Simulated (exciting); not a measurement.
## Sr L₃-edge absorption of Sr2SnO4, all-electron BSE

Aim: the Sr L₃ absorption edge of Sr2SnO4 with the electron–hole interaction treated explicitly, and what each term of the kernel does.

Method: X-ray absorption, core-level Bethe-Salpeter equation, exchange and statically screened direct term, Tamm-Dancoff, all-electron LAPW+lo LDA, in exciting sodium.

The database entry behind the starting cell differs from later determinations by our own check (about 0.5 % short), so it need not match the best structure at ambient conditions.

## Step 1: Starting point

Symmetry: I4/mmm, No. 139, tetragonal system. The conventional cell has a = 4.037 Å, b = 4.037 Å, c = 12.530 Å, α = 90.00°, β = 90.00°, γ = 90.00°. Nearest to Sn lie 6 O at 1.92 to 2.02 Å. Nearest to Sr lie 9 O at 2.51 to 2.86 Å. O has 2 Sn at 2.02 Å and 4 Sr at 2.73 Å nearest. Nearest to O lie 1 Sn at 1.92 Å and 5 Sr at 2.51 to 2.86 Å. Farther neighbours and most contacts between anions are not listed.

Coordinates:

```cif
data_structure
_symmetry_space_group_name_H-M 'P 1'
_symmetry_Int_Tables_number 1
_cell_length_a 6.8847
_cell_length_b 6.8847
_cell_length_c 6.8847
_cell_angle_alpha 145.902
_cell_angle_beta 145.902
_cell_angle_gamma 48.992
_cell_volume 102.10
loop_
_atom_site_label
_atom_site_type_symbol
_atom_site_fract_x
_atom_site_fract_y
_atom_site_fract_z
_atom_site_occupancy
Sn1 Sn 0.00000 0.00000 0.00000 1
Sr2 Sr 0.64700 0.64700 0.00000 1
Sr3 Sr 0.35300 0.35300 0.00000 1
O4 O 0.50000 0.00000 0.50000 1
O5 O 0.00000 0.50000 0.50000 1
O6 O 0.84700 0.84700 0.00000 1
O7 O 0.15300 0.15300 0.00000 1
```

Differences between curves are given as r.m.s. difference over r.m.s. height.

## Step 2: Ground state

The species files are the program's own, with muffin-tin radii set in the input.

The input, input.xml:

```
<input>
  <title>Sr2SnO4</title>
  <structure speciespath="." autormt="false" epslat="1.0e-5">
    <crystal>
      <basevect>-3.8144121819 3.8144121819 11.8391341686</basevect>
      <basevect>3.8144121819 -3.8144121819 11.8391341686</basevect>
      <basevect>3.8144121819 3.8144121819 -11.8391341686</basevect>
    </crystal>
    <species speciesfile="Sn.xml" rmt="2.037">
      <atom coord="0.0000000000 0.0000000000 0.0000000000"/>
    </species>
    <species speciesfile="Sr.xml" rmt="2.241">
      <atom coord="0.6470000000 0.6470000000 0.0000000000"/>
      <atom coord="0.3530000000 0.3530000000 0.0000000000"/>
    </species>
    <species speciesfile="O.xml" rmt="1.477">
      <atom coord="0.5000000000 0.0000000000 0.5000000000"/>
      <atom coord="0.0000000000 0.5000000000 0.5000000000"/>
      <atom coord="0.8470000000 0.8470000000 0.0000000000"/>
      <atom coord="0.1530000000 0.1530000000 0.0000000000"/>
    </species>
  </structure>
  <groundstate do="fromscratch" xctype="LDA_PW" ngridk="3 3 5" rgkmax="6.5" gmaxvr="14" nempty="8" swidth="0.001" maxscl="100" epsengy="1e-5"/>
</input>
```

Started as:

```bash
OMP_NUM_THREADS=1 mpirun -n 2 exciting
```

What it wrote:

```text
EXCITING SODIUM started
********************************************************************************
* Ground-state run starting from atomic densities                              *
********************************************************************************
+ Starting initialization                                                      +
 Lattice vectors (cartesian) :
     -3.8144121819      3.8144121819     11.8391341686
      3.8144121819     -3.8144121819     11.8391341686
      3.8144121819      3.8144121819    -11.8391341686
 Reciprocal lattice vectors (cartesian) :
      0.0000000000      0.8236112155      0.2653566223
      0.8236112155      0.0000000000      0.2653566223
      0.8236112155      0.8236112155      0.0000000000
 Unit cell volume                           :     689.0253098087
 Brillouin zone volume                      :       0.3600015992
 Species :    1 (Sn)
     parameters loaded from                 :    Sn.xml
     name                                   :    tin
     nuclear charge                         :     -50.00000000
     electronic charge                      :      50.00000000
     atomic mass                            :  216395.09200000
     muffin-tin radius                      :       2.03700000
     # of radial points in muffin-tin       :     400
     atomic positions (lattice) :
       1 :   0.00000000  0.00000000  0.00000000
 Species :    2 (Sr)
     parameters loaded from                 :    Sr.xml
     name                                   :    strontium
     nuclear charge                         :     -38.00000000
     electronic charge                      :      38.00000000
     atomic mass                            :  159721.48900000
     muffin-tin radius                      :       2.24100000
     # of radial points in muffin-tin       :     400
     atomic positions (lattice) :
       1 :   0.64700000  0.64700000  0.00000000
       2 :   0.35300000  0.35300000  0.00000000
 Species :    3 (O)
     parameters loaded from                 :    O.xml
     name                                   :    oxygen
     nuclear charge                         :      -8.00000000
     electronic charge                      :       8.00000000
     atomic mass                            :   29165.12203000
     muffin-tin radius                      :       1.47700000
     # of radial points in muffin-tin       :     250
     atomic positions (lattice) :
       1 :   0.50000000  0.00000000  0.50000000
       2 :   0.00000000  0.50000000  0.50000000
       3 :   0.84700000  0.84700000  0.00000000
       4 :   0.15300000  0.15300000  0.00000000
 Total number of atoms per unit cell        :       7
 Spin treatment                             :    spin-unpolarised
 Number of Bravais lattice symmetries       :      16
 Number of crystal symmetries               :      16
 k-point grid                               :       3    3    5
 Total number of k-points                   :      16
 k-point set is reduced with crystal symmetries
 R^MT_min * |G+k|_max (rgkmax)              :       6.50000000
 Species with R^MT_min                      :       3 (O)
 Maximum |G+k| for APW functions            :       4.40081246
 Maximum |G| for potential and density      :      14.00000000
 G-vector grid sizes                        :      60    60    60
 Total number of G-vectors                  :   31797
 Maximum angular momentum used for
     APW functions                          :       8
     computing H and O matrix elements      :       8
     potential and density                  :       8
     inner part of muffin-tin               :       2
 Total nuclear charge                       :    -158.00000000
 Total electronic charge                    :     158.00000000
 Total core charge                          :      94.00000000
 Total valence charge                       :      64.00000000
 Number of empty states                     :       8
 Total number of valence states             :      41
 Maximum Hamiltonian size                   :    1051
 Maximum number of plane-waves              :    1002
 Total number of local-orbitals             :      49
 Exchange-correlation type                  :       3
     Perdew-Wang, Phys. Rev. B 45, 13244 (1992)
 Smearing scheme                            :    Gaussian
 Smearing width                             :       0.00100000
 Using multisecant Broyden potential mixing
+ Ending initialization                                                        +
********************************************************************************
* Groundstate module started                                                   *
********************************************************************************
 Output level for this task is set to normal
+ Self-consistent loop started                                                 +
 Density and potential initialised from atomic data
+ SCF iteration number :    1                                                  +
 Total energy                               :    -12823.34896763
 _______________________________________________________________
 Fermi energy                               :         0.20083038
 Kinetic energy                             :     13341.99318883
 Coulomb energy                             :    -25768.62525085
 Exchange energy                            :      -382.64392198
 Correlation energy                         :       -14.07298364
 DOS at Fermi energy (states/Ha/cell)       :         0.00000000
 Electron charges :
     core                                   :        94.00000000
     core leakage                           :         0.00250689
     valence                                :        64.00000000
     interstitial                           :        11.98915750
     charge in muffin-tin spheres :
                  atom     1    Sn          :        46.43198198
                  atom     2    Sr          :        35.21034671
                  atom     3    Sr          :        35.21034671
                  atom     4     O          :         7.27584038
                  atom     5     O          :         7.27584038
                  atom     6     O          :         7.30324317
                  atom     7     O          :         7.30324317
     total charge in muffin-tins            :       146.01084250
     total charge                           :       158.00000000
 Estimated fundamental gap                  :         0.20877092
        valence-band maximum at    8      0.3333  0.3333  0.2000
     conduction-band minimum at    1      0.0000  0.0000  0.0000
[... further iterations ...]
| Convergence targets achieved. Performing final SCF iteration                 +
 Total energy                               :    -12825.71929376
 _______________________________________________________________
 Fermi energy                               :         0.27173091
 Kinetic energy                             :     13336.81118376
 Coulomb energy                             :    -25766.81639230
 Exchange energy                            :      -381.68578036
 Correlation energy                         :       -14.02830486
 DOS at Fermi energy (states/Ha/cell)       :         0.00000000
 Electron charges :
     core                                   :        94.00000000
     core leakage                           :         0.00245004
     valence                                :        64.00000000
     interstitial                           :        13.49295950
     charge in muffin-tin spheres :
                  atom     1    Sn          :        46.71076180
                  atom     2    Sr          :        35.35619690
                  atom     3    Sr          :        35.35619690
                  atom     4     O          :         6.79735684
                  atom     5     O          :         6.79735684
                  atom     6     O          :         6.74458561
                  atom     7     O          :         6.74458561
     total charge in muffin-tins            :       144.50704050
     total charge                           :       158.00000000
 Estimated fundamental gap                  :         0.12112075
        valence-band maximum at   11      0.0000  0.0000  0.4000
     conduction-band minimum at    1      0.0000  0.0000  0.0000
+ Self-consistent loop stopped                                                 +
 STATE.OUT is written
********************************************************************************
* Groundstate module stopped                                                   *
********************************************************************************
 Total time spent (seconds)                 :       336.36
- CAUTION! Warnings have been written in file WARNING.OUT !                    -
| EXCITING SODIUM stopped                                                      =
```

It took 5.6 min on 2 MPI ranks of Arm Neoverse V1, shared host.

The warnings file holds hints only, no warning.

The mesh shows a gap of 3.30 eV. Core levels (Dirac, from the valence top):

| atom | level | energy (eV) |
| --- | --- | --- |
| Sr | 2s1/2 | -2145.5 |
| Sr | 2p1/2 | -1953.4 |
| Sr | 2p3/2 | -1885.1 |
| Sr | 3s1/2 | -324.1 |
| Sr | 3p1/2 | -254.3 |
| Sr | 3p3/2 | -243.8 |
| Sr | 3d3/2 | -120.8 |
| Sr | 3d5/2 | -119.0 |

## Step 3: A richer basis for the empty states

Each species file gets more local orbitals, built from u and its energy derivative at 0.15 Ha and u at 0.9 Ha.

input.xml is that of step 2.

The input, SPECIES.xml, added lines:

```
<lo l="L">  <!-- L = 0, 1, 2 -->
  <wf matchingOrder="0" trialEnergy="0.1500" searchE="false"/>
  <wf matchingOrder="1" trialEnergy="0.1500" searchE="false"/>
  <wf matchingOrder="0" trialEnergy="0.9000" searchE="false"/>
</lo>
```

Started as:

```bash
OMP_NUM_THREADS=1 mpirun -n 2 exciting
```

What it wrote:

```text
EXCITING SODIUM started
********************************************************************************
* Ground-state run starting from atomic densities                              *
********************************************************************************
+ Starting initialization                                                      +
[... lattice and species ...]
 Spin treatment                             :    spin-unpolarised
 Number of Bravais lattice symmetries       :      16
[...]
+ Self-consistent loop stopped                                                 +
 STATE.OUT is written
********************************************************************************
* Groundstate module stopped                                                   *
********************************************************************************
 Total time spent (seconds)                 :       368.77
- CAUTION! Warnings have been written in file WARNING.OUT !                    -
| EXCITING SODIUM stopped                                                      =
[key lines of the parts left out:]
Total energy                               :    -12825.72063613
Fermi energy                               :         0.27191372
```

It took 6.2 min on 2 MPI ranks.

Against the first ground state the total energy moves by -5 meV an atom and the gap by 0.00 eV.

[end of part 1 of 3]

[Banner, clock and machine lines of the logs are left out without a mark of their own.]

[Logs are printed without paths, hosts, clocks, repeated set-up lines and the standing remarks that a program may print on its own settings, such as how far it seeks lower states.]

[Hosts, paths, dates, database ids (printed as entryN), source tags and the programs' standing remarks are cut or masked in the printed files.]
